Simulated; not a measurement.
# AlBiS3 (model structure): convergence and level of theory in optics

Settings are changed, step by step, from a base run on AlBiS3 (model structure). The cell was made here by substitution or stacking, whether or not such a phase is known. It was built so: All Fe replaced by Al and O replaced by S in the R-3m structure of FeBiO3.

Main program and level: unnamed code; DFT, PBE, plane-wave PAW, default files, scalar-relativistic, independent-particle optical response without local fields.

## 1. The structure

Symmetry: R-3m, No. 166, trigonal system. Conventional cell: a = 6.681 Å, b = 6.681 Å, c = 8.268 Å, α = 90.00°, β = 90.00°, γ = 120.00°. Nearest to Bi lie 12 S at 3.34 to 3.36 Å. Nearest to S lie 2 Al at 2.37 Å. Nearest to Al lie 6 S at 2.37 Å. All Fe replaced by Al and O replaced by S in the R-3m structure of FeBiO3. Farther neighbours and most contacts between anions are not listed.

Coordinates:

```cif
data_structure
_symmetry_space_group_name_H-M 'R-3m:H'
_symmetry_Int_Tables_number 166
_cell_length_a 6.6810
_cell_length_b 6.6810
_cell_length_c 8.2683
_cell_angle_alpha 90.000
_cell_angle_beta 90.000
_cell_angle_gamma 120.000
_cell_volume 319.62
loop_
_atom_site_label
_atom_site_type_symbol
_atom_site_symmetry_multiplicity
_atom_site_Wyckoff_symbol
_atom_site_fract_x
_atom_site_fract_y
_atom_site_fract_z
_atom_site_occupancy
Bi1 Bi 3 a 0.00000 0.00000 0.00000 1
S1 S 9 e 0.16667 0.33333 0.33333 1
Al1 Al 3 b 0.33333 0.66667 0.16667 1
```

## 2. Relaxation

The structure was built or cut out here, so it is relaxed before any spectrum is computed.

This step: DFT, PBE, plane-wave PAW, default files, scalar-relativistic, relaxation.

input.yaml reads:

```yaml
crystal:
  lattice:
    - [3.34049212, 1.92863403, 2.7561132]
    - [-3.34049212, 1.92863403, 2.7561132]
    - [0.0, -3.85726806, 2.7561132]
  atoms:
    - { symbol: Bi, position: [0.0, 0.0, 0.0] }
    - { symbol: S, position: [0.5, 0.5, 0.0] }
    - { symbol: S, position: [0.5, 0.0, 0.5] }
    - { symbol: S, position: [0.0, 0.5, 0.5] }
    - { symbol: Al, position: [0.5, 0.5, 0.5] }
kpoints:
  mp_grid: { grid: [5, 5, 5] }
scf:
  occupations: { method: fermi_dirac, width: 0.05 }
hamiltonian:
  xc: pbe
  pseudopotentials: { kind: paw }
output:
  forces: true
  stress: true
relax:
  f_tol: 0.02
  max_steps: 50
  cell: {}
```

Command:

```bash
dft run input.yaml --threads 2 --pin off --max-ram 5120MiB --backend cpu --events-out ev --progress --plain --runs-dir out
```

Numbers of over 12 decimals in the logs are rounded to 6 here.

Log:

```text
Engine: dft, aarch64-unknown-linux-gnu
Pseudopotentials: kind: paw
Pseudopotential: Bi, paw, valence charge 15, recommended cutoff 420 eV (normal), Bi.paw
Pseudopotential: S, paw, valence charge 6, recommended cutoff 420 eV (normal), S.paw
Pseudopotential: Al, paw, valence charge 3, recommended cutoff 420 eV (normal), Al.paw
Functional definition: PBE
  parameter kappa = 0.804
[...]
cell:  # Å, volume = 101.6901 Å³
    - [3.300469, 1.905527, 2.694862]
    - [-3.300469, 1.905527, 2.694862]
    - [0, -3.811054, 2.694862]
  atoms:
    - { symbol: Bi, position: [0, 0, 0] }
    - { symbol: S, position: [0.5, 0.5, -5.551115123125783e-17] }
    - { symbol: S, position: [0.5, 0.0, 0.5] }
    - { symbol: S, position: [0.0, 0.5, 0.5] }
    - { symbol: Al, position: [0.500000, 0.500000, 0.5] }
[key lines of the parts left out:]
SCF converged after 6 iterations
Free energy (F): -15641.622262 eV
Fermi energy:    8.423364 eV
P = ⅓ Tr σ = -0.0029 GPa (-0.029 kbar)
```

Run time: 7.1 s. Hardware: 2 threads of Arm Neoverse V1, shared host; peak memory 0.38 GiB; 14 s of CPU time.

Relaxation path:

```csv
step,energy less that of the first step (eV),largest force component (eV/Å),pressure (GPa),volume (Å³)
1,0.0000,0.0000,-3.30,106.54
2,-0.0529,0.0000,-0.55,102.42
3,-0.0543,0.0000,0.05,101.63
4,-0.0543,0.0000,0.00,101.69
5*,-0.0537,0.0000,0.00,101.69
```

Relaxation steps marked * repeat the geometry before them on a plane-wave basis chosen anew for their cell, so energy and pressure can jump there.

Forces are held to the 12 operations that the run works with; a distortion that breaks them can't arise in this run.

| cell as run | before | after | change |
| --- | --- | --- | --- |
| a (Å) | 4.741 | 4.668 | -1.5 % |
| b (Å) | 4.741 | 4.668 | -1.5 % |
| c (Å) | 4.741 | 4.668 | -1.5 % |
| α (°) | 89.60 | 90.00 | +0.4 % |
| β (°) | 89.60 | 90.00 | +0.4 % |
| γ (°) | 89.60 | 90.00 | +0.4 % |
| volume (Å³/atom) | 21.31 | 20.34 | -4.6 % |

The relaxation ends with a pressure of 0.00 GPa.

## 3. Spectrum

With the density converged, the vertical transitions are summed over the zone.

This step: DFT, PBE, plane-wave PAW, default files, scalar-relativistic, independent-particle optical response without local fields.

input.yaml reads:

```yaml
crystal:
  lattice:
    - [3.3004691833, 1.9055267714, 2.6948617612]
    - [-3.3004691833, 1.9055267714, 2.6948617612]
    - [0.0, -3.8110535429, 2.6948617612]
  atoms:
    - { symbol: Bi, position: [0.0, 0.0, 0.0] }
    - { symbol: S, position: [0.5, 0.5, 0.0] }
    - { symbol: S, position: [0.5, 0.0, 0.5] }
    - { symbol: S, position: [0.0, 0.5, 0.5] }
    - { symbol: Al, position: [0.5, 0.5, 0.5] }
kpoints:
  mp_grid: { grid: [6, 6, 6] }
scf:
  occupations: { method: fermi_dirac, width: 0.1 }
hamiltonian:
  xc: pbe
  pseudopotentials: { kind: paw }
output:
  optics:
    e_range: [0, 30]
    de: 0.05
    sigma: 0.2
    drude_damping: 0.1
    nscf_kmesh: { grid: [7, 7, 7] }
    bands: auto
```

Log:

```text
[...]
Crystal: 5 atoms, lattice volume = 101.690 Å³
Basis set: ecut = 420 eV, 1935 PW (Γ)
Bands: 23, of which v1, the nominal top of the filled ones, is band 18 counted from 1 (17 counted from 0)
[...]
k-points: 32 of 216
[...]
SCF 1 converged in 10 iterations: F = -15641.686497 eV  dr2 = 6.90e-13
[...]
SCF converged after 10 iterations
Free energy (F): -15641.686497 eV
[...]
Fermi energy:    8.410412 eV
[...]
(head of the table of spectra)
# intraband_term = drude
# n_periodic_directions = 3
# eps1_interband_at_0(xx yy zz xy xz yz) = 42.737316 42.737316 42.739043 0.000000 0.000000 -0.000000
# eps1_interband_at_0_completed(xx yy zz) = 42.755055 42.755055 42.756763
# k_sum = mesh_cells
# eps2_relative_error = 0.0021
# drude_weight_relative_error = 0.0111
# eps1_interband_at_0_relative_error = 0.0078
# f_sum_interband_n_eff(xx yy zz) = 33.283926 33.283926 33.284015
# f_sum_interband_n_eff_momentum_only(xx yy zz) = 30.060317 30.060317 30.060424
# fermi_ev = 8.436444
# fermi_mp_grid = 7 7 7
# fermi_mp_shift = 0 0 0
# occupation_method = fermi_dirac
# smearing_width_ev = 1e-1
# drude_damping_ev = 1e-1
# drude_plasma_energy_squared_ev2(xx yy zz xy xz yz) = 15.306166 15.306166 15.304939 0.000000 0.000000 0.000000
# drude_plasma_energy_ev(xx yy zz) = 3.912310 3.912310 3.912153
# f_sum_intraband_n_eff(xx yy zz) = 1.128835 1.128835 1.128744
# f_sum_n_eff(xx yy zz) = 34.412760 34.412760 34.412759 of n_electrons = 36.000000
```

The job ended after 1.7 min (2 threads; peak memory 1.2 GiB).

Read-outs, printed or worked out from the files:

* main peak of the optical conductivity above 1 eV, first axis: 6.871 eV
* centre of weight of the strongest loss peak in the window: 18.94 eV
* Drude plasma energy, first axis: 3.912 eV
* bands summed: 91
* spectra valid up to: 35.36 eV
* program's estimate of the k-sum error in Im epsilon: 0.21 %
* electrons in the f-sum: 34.41

The Im ε, any direction has structure finer than the step of the table below, so its rows give means over 1 eV, whole bins alone (the curve runs from 0.3 to 30 eV). Peaks (eV: height): 1.9: 17.8, 2.9: 18.4, 6.8: 9.55.

Table of Im ε, any direction by photon energy; means over each step:

```
photon energy (eV)  Im ε, any direction
                 1                 12.9
                 2                 15.8
                 3                 15.7
                 4                 8.82
                 5                 4.47
                 6                 5.27
                 7                 8.42
                 8                 5.74
                 9                 3.53
                10                 2.22
                11                 2.28
                12                 1.97
                13                 1.67
                14                0.938
                15                0.743
                16                0.493
                17                0.362
                18                0.268
                19                0.231
                20                0.182
                21                0.143
                22                0.111
                23                0.106
                24                0.227
                25                0.242
                26                0.412
                27               0.0768
                28               0.0487
                29               0.0431
```

## 4. Denser mesh, 10×10×10

The spectrum is a sum over the zone, so the mesh is the first thing to converge.

input.yaml: that of step 3 with these lines changed.

```diff
@@ -24,3 +24,3 @@
     drude_damping: 0.1
-    nscf_kmesh: { grid: [7, 7, 7] }
+    nscf_kmesh: { grid: [10, 10, 10] }
     bands: auto
```

Log:

```text
[...]
Crystal: 5 atoms, lattice volume = 101.690 Å³
Basis set: ecut = 420 eV, 1935 PW (Γ)
Bands: 23, of which v1, the nominal top of the filled ones, is band 18 counted from 1 (17 counted from 0)
[...]
k-points: 32 of 216
[...]
SCF 1 converged in 10 iterations: F = -15641.686497 eV  dr2 = 6.90e-13
[...]
SCF converged after 10 iterations
Free energy (F): -15641.686497 eV
[...]
Fermi energy:    8.410412 eV
[...]
(head of the table of spectra)
# intraband_term = drude
# n_periodic_directions = 3
[...]
# eps1_interband_at_0_completed(xx yy zz) = 42.803882 42.803882 42.804565
# k_sum = mesh_cells
# eps2_relative_error = 0.0007
# drude_weight_relative_error = 0.0057
# eps1_interband_at_0_relative_error = 0.0037
# f_sum_interband_n_eff(xx yy zz) = 33.762584 33.762584 33.762704
# f_sum_interband_n_eff_momentum_only(xx yy zz) = 30.162298 30.162298 30.162396
# fermi_ev = 8.436423
# fermi_mp_grid = 10 10 10
# fermi_mp_shift = 0 0 0
# occupation_method = fermi_dirac
# smearing_width_ev = 1e-1
# drude_damping_ev = 1e-1
[...]
# drude_plasma_energy_ev(xx yy zz) = 3.910644 3.910644 3.910482
# f_sum_intraband_n_eff(xx yy zz) = 1.127874 1.127874 1.127780
# f_sum_n_eff(xx yy zz) = 34.890458 34.890458 34.890484 of n_electrons = 36.000000
```

The job ended after 5.6 min (2 threads; peak memory 2 GiB; 8.7 min of CPU time).

This step gave:

```
main peak of the optical conductivity above 1 eV, first axis : 6.873 eV
Drude plasma energy, first axis                              : 3.911 eV
bands summed                                                 : 95
spectra valid up to                                          : 37.36 eV
program's estimate of the k-sum error in Im epsilon          : 0.07 %
electrons in the f-sum                                       : 34.89
```

The Im ε has structure finer than the step of the table below, so its rows give means over 1 eV, whole bins alone (the curve runs from 0.3 to 30 eV). Peaks (eV: height): base run 1.9: 17.8, 2.9: 18.4, 6.8: 9.55; denser mesh, 10×10×10 1.9: 17.8, 2.9: 18.4, 6.8: 9.54.

The runs together. Im ε against photon energy; means over each step:

```
photon energy (eV)  base run  denser mesh, 10×10×10
                 1      12.9                   12.9
                 2      15.8                   15.8
                 3      15.7                   15.7
                 4      8.82                   8.82
                 5      4.47                   4.47
                 6      5.27                   5.27
                 7      8.42                   8.42
                 8      5.74                   5.74
                 9      3.53                   3.53
                10      2.22                   2.22
                11      2.28                   2.28
                12      1.97                   1.97
                13      1.67                   1.68
                14     0.938                  0.938
                15     0.743                  0.743
                16     0.493                  0.493
                17     0.362                  0.362
                18     0.268                  0.268
                19     0.231                  0.231
                20     0.182                  0.182
                21     0.143                  0.143
                22     0.111                  0.111
                23     0.106                  0.106
                24     0.227                  0.227
                25     0.242                  0.242
                26     0.412                  0.412
                27    0.0768                 0.0767
                28    0.0487                 0.0487
                29    0.0431                 0.0430
```

The conductivity's main peak above 1 eV stays at 6.87 eV, the Drude plasma energy along the first axis stays at 3.91 eV and the centre of weight of the strongest loss peak stays at 18.9 eV, at 3.2 times the base run's time.

## 5. Line shape, Methfessel-Paxton

The broadening is typed; it stands in for lifetimes and for the finite mesh, and it sets peak heights.

input.yaml: that of step 4 with these lines changed.

```diff
@@ -22,5 +22,6 @@
     de: 0.05
-    sigma: 0.2
+    sigma: 0.05
+    scheme: methfessel_paxton
     drude_damping: 0.1
-    nscf_kmesh: { grid: [10, 10, 10] }
+    nscf_kmesh: { grid: [7, 7, 7] }
     bands: auto
```

Log:

```text
[...]
Crystal: 5 atoms, lattice volume = 101.690 Å³
Basis set: ecut = 420 eV, 1935 PW (Γ)
Bands: 23, of which v1, the nominal top of the filled ones, is band 18 counted from 1 (17 counted from 0)
[...]
k-points: 32 of 216
[...]
SCF 1 converged in 10 iterations: F = -15641.686497 eV  dr2 = 6.90e-13
[...]
SCF converged after 10 iterations
Free energy (F): -15641.686497 eV
[...]
Fermi energy:    8.410412 eV
[...]
(head of the table of spectra)
# intraband_term = drude
# n_periodic_directions = 3
[...]
# eps1_interband_at_0_completed(xx yy zz) = 198.993825 198.993825 198.978315
# k_sum = mesh_cells
# eps2_relative_error = 0.0052
# drude_weight_relative_error = 0.0111
# eps1_interband_at_0_relative_error = 0.0142
# f_sum_interband_n_eff(xx yy zz) = 33.195018 33.195018 33.195134
# f_sum_interband_n_eff_momentum_only(xx yy zz) = 30.040812 30.040812 30.040934
# fermi_ev = 8.436447
# fermi_mp_grid = 7 7 7
# fermi_mp_shift = 0 0 0
# occupation_method = fermi_dirac
# smearing_width_ev = 1e-1
# drude_damping_ev = 1e-1
[...]
# drude_plasma_energy_ev(xx yy zz) = 3.912341 3.912341 3.912177
# f_sum_intraband_n_eff(xx yy zz) = 1.128853 1.128853 1.128758
# f_sum_n_eff(xx yy zz) = 34.323871 34.323871 34.323892 of n_electrons = 36.000000
```

Wall time 1.9 min (2 threads); peak memory 1.2 GiB; 3.7 min of CPU time.

Numbers from this step:

* main peak of the optical conductivity above 1 eV, first axis: 6.898 eV
* centre of weight of the strongest loss peak in the window: 18.93 eV
* Drude plasma energy, first axis: 3.912 eV
* bands summed: 90
* spectra valid up to: 35.65 eV
* program's estimate of the k-sum error in Im epsilon: 0.52 %
* electrons in the f-sum: 34.32

The Im ε has structure finer than the step of the table below, so its rows give means over 1 eV, whole bins alone (the curve runs from 0.3 to 30 eV). Peaks (eV: height): base run 1.9: 17.8, 2.9: 18.4, 6.8: 9.55; line shape, Methfessel-Paxton 1.1: 15.2, 1.8: 19.4, 2.9: 19.9, 6.9: 10.5.

The runs together. Table of Im ε by photon energy; means over each step:

```
photon energy (eV)  base run  line shape, Methfessel-Paxton
                 1      12.9                           12.9
                 2      15.8                           15.8
                 3      15.7                           15.7
                 4      8.82                           8.82
                 5      4.47                           4.45
                 6      5.27                           5.23
                 7      8.42                           8.45
                 8      5.74                           5.77
                 9      3.53                           3.52
                10      2.22                           2.20
                11      2.28                           2.29
                12      1.97                           1.97
                13      1.67                           1.68
                14     0.938                          0.927
                15     0.743                          0.748
                16     0.493                          0.491
                17     0.362                          0.360
                18     0.268                          0.268
                19     0.231                          0.232
                20     0.182                          0.181
                21     0.143                          0.143
                22     0.111                          0.110
                23     0.106                          0.106
                24     0.227                          0.229
                25     0.242                          0.235
                26     0.412                          0.423
                27    0.0768                         0.0714
                28    0.0487                         0.0489
                29    0.0431                         0.0430
```

The conductivity's main peak above 1 eV goes from 6.87 to 6.90 eV, the Drude plasma energy along the first axis stays at 3.91 eV and the centre of weight of the strongest loss peak stays at 18.9 eV, at about the same cost.

(Part 1 of 2 ends here.)

[Logs are printed without paths, hosts, clocks, repeated set-up lines and the standing remarks that a program may print on its own settings, such as how far it seeks lower states.]

[Hosts, paths, dates, database ids (printed as entryN), source tags and the programs' standing remarks are cut or masked in the printed files.]
